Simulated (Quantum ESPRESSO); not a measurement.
**AgI (Iodargyrite): deformation potentials from strained cells**

Aim: how do the band edges of AgI (Iodargyrite) move and split under small strains?

Method: DFT PBEsol, scalar-relativistic, plane waves, PseudoDojo norm-conserving pseudopotentials, in Quantum ESPRESSO 7.5.

The database entry behind the starting cell is an old determination (1935), so it need not match the best structure at ambient conditions.

**1. Starting point**

Symmetry: P6_3mc, No. 186, hexagonal system. Conventional cell: a = 4.590 Å, b = 4.590 Å, c = 7.520 Å, α = 90.00°, β = 90.00°, γ = 120.00°. Nearest to Ag lie 4 I at 2.78 to 2.82 Å. I has 4 Ag at 2.78 to 2.82 Å nearest. Farther neighbours and most contacts between anions are not listed.

As a file:

```cif
data_structure
_symmetry_space_group_name_H-M 'P 1'
_symmetry_Int_Tables_number 1
_cell_length_a 4.5900
_cell_length_b 4.5900
_cell_length_c 7.5200
_cell_angle_alpha 90.000
_cell_angle_beta 90.000
_cell_angle_gamma 120.000
_cell_volume 137.21
loop_
_atom_site_label
_atom_site_type_symbol
_atom_site_fract_x
_atom_site_fract_y
_atom_site_fract_z
_atom_site_occupancy
Ag1 Ag 0.66667 0.33333 0.63000 1
Ag2 Ag 0.33333 0.66667 0.13000 1
I3 I 0.66667 0.33333 0.00000 1
I4 I 0.33333 0.66667 0.50000 1
```

**2. Ground state**

The self-consistent density of the unstrained cell, on which its band runs build.

scf.in

```
&control
   calculation = 'scf'
   prefix = 'x'
   outdir = './tmp'
   pseudo_dir = './pseudo'
   tprnfor = .true.
   tstress = .true.
/
&system
   ibrav = 0
   nat = 4
   ntyp = 2
   ecutwfc = 82.0
   occupations = 'fixed'
   nbnd = 28
/
&electrons
   conv_thr = 1.0d-12
   mixing_beta = 0.7
   electron_maxstep = 100
/
ATOMIC_SPECIES
 Ag    107.8682  Ag.upf
 I     126.9045  I.upf
CELL_PARAMETERS angstrom
     4.590000000    0.000000000    0.000000000
    -2.295000000    3.975057000    0.000000000
     0.000000000    0.000000000    7.520000000
ATOMIC_POSITIONS crystal
 Ag     0.666667000   0.333333000   0.630000000
 Ag     0.333333000   0.666667000   0.130000000
 I      0.666667000   0.333333000   0.000000000
 I      0.333333000   0.666667000   0.500000000
K_POINTS automatic
 9 9 4 0 0 0
```

On the command line:

```sh
OMP_NUM_THREADS=1 mpirun -n 4 pw.x -nk 4 -in scf.in > scf.out
```

Output:

```text
Program PWSCF v.7.5

     This program is part of the open-source Quantum ESPRESSO suite
     for quantum simulation of materials; please cite
         "P. Giannozzi et al., J. Phys.:Condens. Matter 21 395502 (2009);
         "P. Giannozzi et al., J. Phys.:Condens. Matter 29 465901 (2017);
         "P. Giannozzi et al., J. Chem. Phys. 152 154105 (2020);
     in publications or presentations arising from this work. More details at

     Message from routine setup:
[...]
Total force =     0.006354     Total SCF correction =     0.000000

     Computing stress (Cartesian axis) and pressure

          total   stress  (Ry/bohr**3)                   (kbar)     P=       -6.43
  -0.00005479  -0.00000000  -0.00000000           -8.06       -0.00       -0.00
  -0.00000000  -0.00005479  -0.00000000           -0.00       -8.06       -0.00
  -0.00000000  -0.00000000  -0.00002150           -0.00       -0.00       -3.16

     Writing all to output data dir ./tmp/x.save/ :
     XML data file, charge density, pseudopotentials, collected wavefunctions

   JOB DONE.
[key lines of the parts left out:]
!    total energy              =    -671.45093989 Ry
convergence has been achieved in  11 iterations
```

Run time: 37 s. Hardware: 4 MPI ranks of Intel Xeon 6975P-C (Granite Rapids), shared host; peak memory 0.2 GiB; 2.4 min of CPU time.

Numbers from this step:

```yaml
free_energy: -9135.5554 eV
energy_per_atom: -2283.8889 eV
volume_per_atom: 34.30 Å³
pressure: -0.6427 GPa
gap_on_the_ground_state_mesh: 1.237 eV
```

At this level the gap is 1.24 eV on the k-mesh of the self-consistent run, which can miss the band edges.

**3. Effective masses**

Central differences along 13 directions give the curvature at each extremum. Two step lengths are used, which the caption names.

bands.in

```
&control
  verbosity = 'high'
   calculation = 'bands'
   prefix = 'x'
   outdir = './tmp'
   pseudo_dir = './pseudo'
/
&system
  nbnd = 36
   ibrav = 0
   nat = 4
   ntyp = 2
   ecutwfc = 82.0
   occupations = 'fixed'
/
&electrons
  diago_full_acc = .true.
  diago_thr_init = 1.0d-9
   conv_thr = 1.0d-12
   mixing_beta = 0.7
   electron_maxstep = 100
/
ATOMIC_SPECIES
 Ag    107.8682  Ag.upf
 I     126.9045  I.upf
CELL_PARAMETERS angstrom
     4.590000000    0.000000000    0.000000000
    -2.295000000    3.975057000    0.000000000
     0.000000000    0.000000000    7.520000000
ATOMIC_POSITIONS crystal
 Ag     0.666667000   0.333333000   0.630000000
 Ag     0.333333000   0.666667000   0.130000000
 I      0.666667000   0.333333000   0.000000000
 I      0.333333000   0.666667000   0.500000000
K_POINTS crystal
 106
   0.000000000  0.000000000  0.000000000 1
   0.005844170 -0.002922085  0.000000000 1
   0.000000000  0.005061200  0.000000000 1
   0.000000000  0.000000000  0.009574761 1
   0.004132452  0.001512583  0.000000000 1
   0.004132452 -0.005645035  0.000000000 1
   0.004132452 -0.002066226  0.006770379 1
   0.004132452 -0.002066226 -0.006770379 1
      [... 98 more points cut here ...]
```

On the command line:

```sh
OMP_NUM_THREADS=1 mpirun -n 4 pw.x -nk 4 -in bands.in > bands.out
```

Output:

```text
[banner, memory and clock lines left out]
Program PWSCF v.7.5

     Atomic positions and unit cell read from directory:
     ./tmp/x.save/

     Message from routine setup:
     using ibrav=0 with symmetry is DISCOURAGED, use correct ibrav instead

     G-vector sticks info

     bravais-lattice index     =            0
     lattice parameter (alat)  =       8.6738  a.u.
     unit-cell volume          =     925.9137 (a.u.)^3
     number of atoms/cell      =            4
     number of atomic types    =            2
     number of electrons       =        52.00
[...]
12.1273  12.7075  14.1307  14.1356

          k = 0.0000 0.0058 0.0000 ( 11601 PWs)   bands (ev):

[...]
12.1273  12.7075  14.1307  14.1356

          k = 0.0000 0.0000 0.0058 ( 11597 PWs)   bands (ev):

[...]
12.1264  12.7067  14.1367  14.1368

     [... levels at further points cut ...]
          k = 0.0127-0.0127-0.0127 ( 11604 PWs)   bands (ev):

[...]
2.3734   2.3736   2.4655   2.4661   2.5506   4.7158   4.7206   5.4272
     5.4626   5.4724   6.7333   8.0721  11.1844  11.1990  11.3270  12.1184
    12.1298  12.6980  14.0972  14.1337

     XML data file, pseudopotentials, collected wavefunctions
```

Run time: 50 s. Hardware: 4 MPI ranks; peak memory 0.12 GiB.

This step gave:

- gap: 1.237 eV
- least direct gap at the extrema: 1.237 eV

Principal masses from central differences at 0.008 and 0.03 1/Å; none where several bands meet, where no mass tensor could be fitted or where the gap at the point is too small for a parabola; 0.04 and 0.08 1/Å away from Γ, extrapolated to zero step, since the plane-wave count jumps with k. Band extrema:

```csv
band,point,k1,k2,k3,valleys in the zone,degeneracy,E - E_VBM (eV),direct gap there (eV),m1 (m_e),m2 (m_e),m3 (m_e),DOS mass of one valley (m_e),conductivity mass (m_e),non-parabolicity (1/eV)
conduction,Γ,0,0,0,1,1,1.237,1.237,0.146,0.162,0.162,0.157,0.156,-
valence,Γ,0,0,0,1,2,0,1.237,-,-,-,-,-,-
```

The refined gap is 1.237 eV, within a few meV of the value on the ground-state mesh. Spin–orbit coupling is left out, and with these heavy atoms it can move the edges and change the masses.

**4. Ground state of the strained cell: uniform, +1 %**

Uniform scaling of the cell gives the volume potentials and the stiffness against it.

The cell differs from the one that the last finished run ended in (a 4.590 → 4.636 Å, b 4.590 → 4.636 Å, c 7.520 → 7.595 Å).

relax.in

```
&control
   calculation = 'relax'
   prefix = 'x'
   outdir = './tmp'
   pseudo_dir = './pseudo'
   tprnfor = .true.
   tstress = .true.
   forc_conv_thr = 1.5d-04
   etot_conv_thr = 1.0d-06
   nstep = 40
/
&system
   ibrav = 0
   nat = 4
   ntyp = 2
   ecutwfc = 82.0
   occupations = 'fixed'
   nbnd = 28
/
&electrons
   conv_thr = 1.0d-10
   mixing_beta = 0.7
   electron_maxstep = 100
/
&ions
/
ATOMIC_SPECIES
 Ag    107.8682  Ag.upf
 I     126.9045  I.upf
CELL_PARAMETERS angstrom
     4.635900000    0.000000000    0.000000000
    -2.317950000    4.014807570    0.000000000
     0.000000000    0.000000000    7.595200000
ATOMIC_POSITIONS crystal
 Ag     0.666667000   0.333333000   0.630000000
 Ag     0.333333000   0.666667000   0.130000000
 I      0.666667000   0.333333000   0.000000000
 I      0.333333000   0.666667000   0.500000000
K_POINTS automatic
 6 6 4 0 0 0
```

On the command line:

```sh
OMP_NUM_THREADS=1 mpirun -n 4 pw.x -nk 4 -in relax.in > relax.out
```

Output:

```text
[banner, memory and clock lines left out]
Program PWSCF v.7.5

     Message from routine setup:
     using ibrav=0 with symmetry is DISCOURAGED, use correct ibrav instead

     G-vector sticks info

     bravais-lattice index     =            0
     lattice parameter (alat)  =       8.7606  a.u.
     unit-cell volume          =     953.9698 (a.u.)^3
     number of atoms/cell      =            4
     number of atomic types    =            2
     number of electrons       =        52.00
[...]
bfgs converged in   8 scf cycles and   7 bfgs steps
     (criteria: energy <  1.0E-06 Ry, force <  1.5E-04 Ry/Bohr)

     End of BFGS Geometry Optimization

     Final energy             =    -671.4490859979 Ry

     File ./tmp/x.bfgs deleted, as requested
Begin final coordinates

ATOMIC_POSITIONS (crystal)
[...]
I                0.6666670000        0.3333330000        0.0022862615
I                0.3333330000        0.6666670000        0.5022862615
End final coordinates

     XML data file, charge density, pseudopotentials, collected wavefunctions
[key lines of the parts left out:]
!    total energy              =    -671.44908600 Ry
convergence has been achieved in   6 iterations
```

The job ended after 2.1 min (4 MPI ranks; peak memory 0.19 GiB; 8.4 min of CPU time).

Relaxation path:

```csv
step,energy less that of the first step (eV),largest force (eV/Å)
1,0.0000,0.0706
2,-0.0004,0.0642
3,-0.0008,0.0572
4,-0.0013,0.0469
5,-0.0018,0.0321
6,-0.0023,0.0110
7,-0.0024,0.0005
8,-0.0024,0.0000
```

The atoms that moved most (Å):

```csv
atom,dx,dy,dz,length
I3,0.000,0.000,0.017,0.017
Ag2,0.000,0.000,-0.017,0.017
Ag1,0.000,0.000,-0.017,0.017
I4,0.000,0.000,0.017,0.017
```

Final coordinates:

```cif
data_structure
_symmetry_space_group_name_H-M 'P 1'
_symmetry_Int_Tables_number 1
_cell_length_a 4.6359
_cell_length_b 4.6359
_cell_length_c 7.5952
_cell_angle_alpha 90.000
_cell_angle_beta 90.000
_cell_angle_gamma 120.000
_cell_volume 141.36
loop_
_atom_site_label
_atom_site_type_symbol
_atom_site_fract_x
_atom_site_fract_y
_atom_site_fract_z
_atom_site_occupancy
Ag1 Ag 0.66667 0.33333 0.62771 1
Ag2 Ag 0.33333 0.66667 0.12771 1
I3 I 0.66667 0.33333 0.00229 1
I4 I 0.33333 0.66667 0.50229 1
```

First to last step the energy falls by 0.002 eV; the largest move, 0.017 Å, is that of I3 and 3 other atoms alike.

**5. Strained cell: uniform, +1 %**

The levels at the band extrema in this cell.

bands.in

```
&control
  verbosity = 'high'
   calculation = 'bands'
   prefix = 'x'
   outdir = './tmp'
   pseudo_dir = './pseudo'
/
&system
  nbnd = 34
   ibrav = 0
   nat = 4
   ntyp = 2
   ecutwfc = 82.0
   occupations = 'fixed'
/
&electrons
  diago_full_acc = .true.
  diago_thr_init = 1.0d-9
   conv_thr = 1.0d-10
   mixing_beta = 0.7
   electron_maxstep = 100
/
ATOMIC_SPECIES
 Ag    107.8682  Ag.upf
 I     126.9045  I.upf
CELL_PARAMETERS angstrom
     4.635900000    0.000000000    0.000000000
    -2.317950000    4.014807570    0.000000000
     0.000000000    0.000000000    7.595200000
ATOMIC_POSITIONS crystal
 Ag     0.666667000   0.333333000   0.627713738
 Ag     0.333333000   0.666667000   0.127713738
 I      0.666667000   0.333333000   0.002286262
 I      0.333333000   0.666667000   0.502286262
K_POINTS crystal
 2
   0.000000000  0.000000000  0.000000000 1
   0.000000000  0.000000000  0.000000000 1
```

On the command line:

```sh
OMP_NUM_THREADS=1 mpirun -n 4 pw.x -nk 4 -in bands.in > bands.out
```

Output:

```text
[banner, memory and clock lines left out]
Program PWSCF v.7.5

     Atomic positions and unit cell read from directory:
     ./tmp/x.save/

     Message from routine setup:
     using ibrav=0 with symmetry is DISCOURAGED, use correct ibrav instead

     Message from routine divide_et_impera:
     suboptimal parallelization: some nodes have no k-points

     G-vector sticks info

     bravais-lattice index     =            0
     lattice parameter (alat)  =       8.7606  a.u.
     unit-cell volume          =     953.9698 (a.u.)^3
     number of atoms/cell      =            4
[...]
End of band structure calculation

          k = 0.0000 0.0000 0.0000 ( 11993 PWs)   bands (ev):

   -85.3017 -85.3017 -48.8380 -48.8377 -48.8377 -48.8377 -48.8376 -48.8376
    -7.6098  -7.3413   1.0559   1.0609   1.0610   1.0939   1.1950   1.1950
     2.1067   2.1067   2.1973   2.1973   2.2862   4.4096   4.4096   5.0197
[...]
11.7288  12.2220

          k = 0.0000 0.0000 0.0000 ( 11993 PWs)   bands (ev):

[...]
2.1067   2.1067   2.1973   2.1973   2.2862   4.4096   4.4096   5.0197
     5.0868   5.0869   6.3172   7.6440  10.8399  10.8400  10.9679  11.7288
    11.7288  12.2220

     XML data file, pseudopotentials, collected wavefunctions
```

It took 3 s on 4 MPI ranks; peak memory 0.19 GiB.

From the highest filled level of the list; bands 1 to 26 are filled. Levels at the listed points:

```csv
k1,k2,k3,band 24 (eV),band 25 (eV),band 26 (eV),band 27 (eV),band 28 (eV),band 29 (eV)
0,0,0,-0.0671,0,0,1.23,2.557,5.753
0,0,0,-0.0671,0,0,1.23,2.557,5.753
```

**6. Ground state of the strained cell: uniform, -1 %**

The same strain reversed: the difference of the two runs gives the linear term.

The cell differs from the one that the last finished run ended in (a 4.636 → 4.544 Å, b 4.636 → 4.544 Å, c 7.595 → 7.445 Å).

Changes to relax.in since step 4:

```diff
@@ -30,5 +30,5 @@
 CELL_PARAMETERS angstrom
-     4.635900000    0.000000000    0.000000000
-    -2.317950000    4.014807570    0.000000000
-     0.000000000    0.000000000    7.595200000
+     4.544100000    0.000000000    0.000000000
+    -2.272050000    3.935306430    0.000000000
+     0.000000000    0.000000000    7.444800000
 ATOMIC_POSITIONS crystal
```

On the command line:

```sh
OMP_NUM_THREADS=1 mpirun -n 4 pw.x -nk 4 -in relax.in > relax.out
```

Output:

```text
[banner, memory and clock lines left out]
Program PWSCF v.7.5

     Message from routine setup:
     using ibrav=0 with symmetry is DISCOURAGED, use correct ibrav instead

     G-vector sticks info

     bravais-lattice index     =            0
     lattice parameter (alat)  =       8.5871  a.u.
     unit-cell volume          =     898.4131 (a.u.)^3
     number of atoms/cell      =            4
     number of atomic types    =            2
     number of electrons       =        52.00
[...]
bfgs converged in   7 scf cycles and   6 bfgs steps
     (criteria: energy <  1.0E-06 Ry, force <  1.5E-04 Ry/Bohr)

     End of BFGS Geometry Optimization

     Final energy             =    -671.4512355470 Ry

     File ./tmp/x.bfgs deleted, as requested
Begin final coordinates

ATOMIC_POSITIONS (crystal)
[...]
I                0.6666670000        0.3333330000        0.0021223069
I                0.3333330000        0.6666670000        0.5021223069
End final coordinates

     XML data file, charge density, pseudopotentials, collected wavefunctions
[key lines of the parts left out:]
!    total energy              =    -671.45123555 Ry
convergence has been achieved in   6 iterations
```

Elapsed: 1.7 min, on 4 MPI ranks; peak memory 0.19 GiB; 6.8 min of CPU time.

Step by step:

```csv
step,energy less that of the first step (eV),largest force (eV/Å)
1,0.0000,0.0918
2,-0.0006,0.0801
3,-0.0013,0.0674
4,-0.0020,0.0488
5,-0.0026,0.0221
6,-0.0028,0.0010
7,-0.0028,0.0000
```

The atoms that moved most (Å):

```csv
atom,dx,dy,dz,length
Ag1,0.000,0.000,-0.016,0.016
I4,0.000,0.000,0.016,0.016
I3,0.000,0.000,0.016,0.016
Ag2,0.000,0.000,-0.016,0.016
```

The relaxation ends 0.7 meV an atom lower, with a largest force of 2.4e-5 eV/Å.

**7. Strained cell: uniform, -1 %**

bands.in

```
&control
  verbosity = 'high'
   calculation = 'bands'
   prefix = 'x'
   outdir = './tmp'
   pseudo_dir = './pseudo'
/
&system
  nbnd = 34
   ibrav = 0
   nat = 4
   ntyp = 2
   ecutwfc = 82.0
   occupations = 'fixed'
/
&electrons
  diago_full_acc = .true.
  diago_thr_init = 1.0d-9
   conv_thr = 1.0d-10
   mixing_beta = 0.7
   electron_maxstep = 100
/
ATOMIC_SPECIES
 Ag    107.8682  Ag.upf
 I     126.9045  I.upf
CELL_PARAMETERS angstrom
     4.544100000    0.000000000    0.000000000
    -2.272050000    3.935306430    0.000000000
     0.000000000    0.000000000    7.444800000
ATOMIC_POSITIONS crystal
 Ag     0.666667000   0.333333000   0.627877693
 Ag     0.333333000   0.666667000   0.127877693
 I      0.666667000   0.333333000   0.002122307
 I      0.333333000   0.666667000   0.502122307
K_POINTS crystal
 2
   0.000000000  0.000000000  0.000000000 1
   0.000000000  0.000000000  0.000000000 1
```

On the command line:

```sh
OMP_NUM_THREADS=1 mpirun -n 4 pw.x -nk 4 -in bands.in > bands.out
```

Output:

```text
[banner, memory and clock lines left out]
Program PWSCF v.7.5

     Atomic positions and unit cell read from directory:
     ./tmp/x.save/

     Message from routine setup:
     using ibrav=0 with symmetry is DISCOURAGED, use correct ibrav instead

     Message from routine divide_et_impera:
     suboptimal parallelization: some nodes have no k-points

     G-vector sticks info

     bravais-lattice index     =            0
     lattice parameter (alat)  =       8.5871  a.u.
     unit-cell volume          =     898.4131 (a.u.)^3
     number of atoms/cell      =            4
[...]
End of band structure calculation

          k = 0.0000 0.0000 0.0000 ( 11321 PWs)   bands (ev):

   -84.7286 -84.7285 -48.2657 -48.2653 -48.2647 -48.2647 -48.2646 -48.2646
    -7.1289  -6.8103   1.5081   1.5133   1.5194   1.5195   1.6657   1.6657
     2.6530   2.6530   2.7580   2.7580   2.8631   5.1402   5.1402   5.8278
[...]
12.5036  13.1825

          k = 0.0000 0.0000 0.0000 ( 11321 PWs)   bands (ev):

[...]
2.6530   2.6530   2.7580   2.7580   2.8631   5.1402   5.1402   5.8278
     5.9041   5.9041   7.1309   8.4225  11.5586  11.5587  11.6852  12.5036
    12.5036  13.1825

     XML data file, pseudopotentials, collected wavefunctions
```

It took 2.7 s on 4 MPI ranks; peak memory 0.19 GiB.

From the highest filled level of the list; bands 1 to 26 are filled. Levels at the listed points:

```csv
k1,k2,k3,band 24 (eV),band 25 (eV),band 26 (eV),band 27 (eV),band 28 (eV),band 29 (eV)
0,0,0,-0.0763,0,0,1.227,2.518,5.655
0,0,0,-0.0763,0,0,1.227,2.518,5.655
```

**8. Ground state of the strained cell: along x, +1 %**

A stretch along x gives the potentials and stresses for that axis.

The cell differs from the one that the last finished run ended in (a 4.544 → 4.636 Å, b 4.544 → 4.602 Å, c 7.445 → 7.520 Å, γ 120.0 → 120.2°).

Changes to relax.in since step 6:

```diff
@@ -30,5 +30,5 @@
 CELL_PARAMETERS angstrom
-     4.544100000    0.000000000    0.000000000
-    -2.272050000    3.935306430    0.000000000
-     0.000000000    0.000000000    7.444800000
+     4.635900000    0.000000000    0.000000000
+    -2.317950000    3.975057000    0.000000000
+     0.000000000    0.000000000    7.520000000
 ATOMIC_POSITIONS crystal
```

On the command line:

```sh
OMP_NUM_THREADS=1 mpirun -n 4 pw.x -nk 4 -in relax.in > relax.out
```

Output:

```text
[banner, memory and clock lines left out]
Program PWSCF v.7.5

     Message from routine setup:
     using ibrav=0 with symmetry is DISCOURAGED, use correct ibrav instead

     G-vector sticks info

     bravais-lattice index     =            0
     lattice parameter (alat)  =       8.7606  a.u.
     unit-cell volume          =     935.1728 (a.u.)^3
     number of atoms/cell      =            4
     number of atomic types    =            2
     number of electrons       =        52.00
[...]
bfgs converged in   7 scf cycles and   6 bfgs steps
     (criteria: energy <  1.0E-06 Ry, force <  1.5E-04 Ry/Bohr)

     End of BFGS Geometry Optimization

     Final energy             =    -671.4505617888 Ry

     File ./tmp/x.bfgs deleted, as requested
Begin final coordinates

ATOMIC_POSITIONS (crystal)
[...]
I                0.6676628935        0.3353247869        0.0028673799
I                0.3323371065        0.6646752131        0.5028673799
End final coordinates

     XML data file, charge density, pseudopotentials, collected wavefunctions
[key lines of the parts left out:]
!    total energy              =    -671.45056179 Ry
convergence has been achieved in   6 iterations
```

The job ended after 3 min (4 MPI ranks; peak memory 0.21 GiB; 12 min of CPU time).

Step by step:

```csv
step,energy less that of the first step (eV),largest force (eV/Å)
1,0.0000,0.1068
2,-0.0009,0.0958
3,-0.0017,0.0838
4,-0.0028,0.0663
5,-0.0039,0.0410
6,-0.0046,0.0053
7,-0.0046,0.0012
```

The atoms that moved most (Å):

```csv
atom,dx,dy,dz,length
I3,0.000,0.008,0.022,0.023
I4,0.000,-0.008,0.022,0.023
Ag2,0.000,-0.006,-0.022,0.022
Ag1,0.000,0.006,-0.022,0.022
```

The relaxation ends 1.2 meV an atom lower, with a largest force of 0.0012 eV/Å.

(Continued in part 2 of 2.)

[Launcher and loader lines and one remark on files are left out of these logs.]

[Logs are printed without paths, hosts, clocks, repeated set-up lines and the standing remarks that a program may print on its own settings, such as how far it seeks lower states.]

[Hosts, paths, dates, database ids (printed as entryN), source tags and the programs' standing remarks are cut or masked in the printed files.]
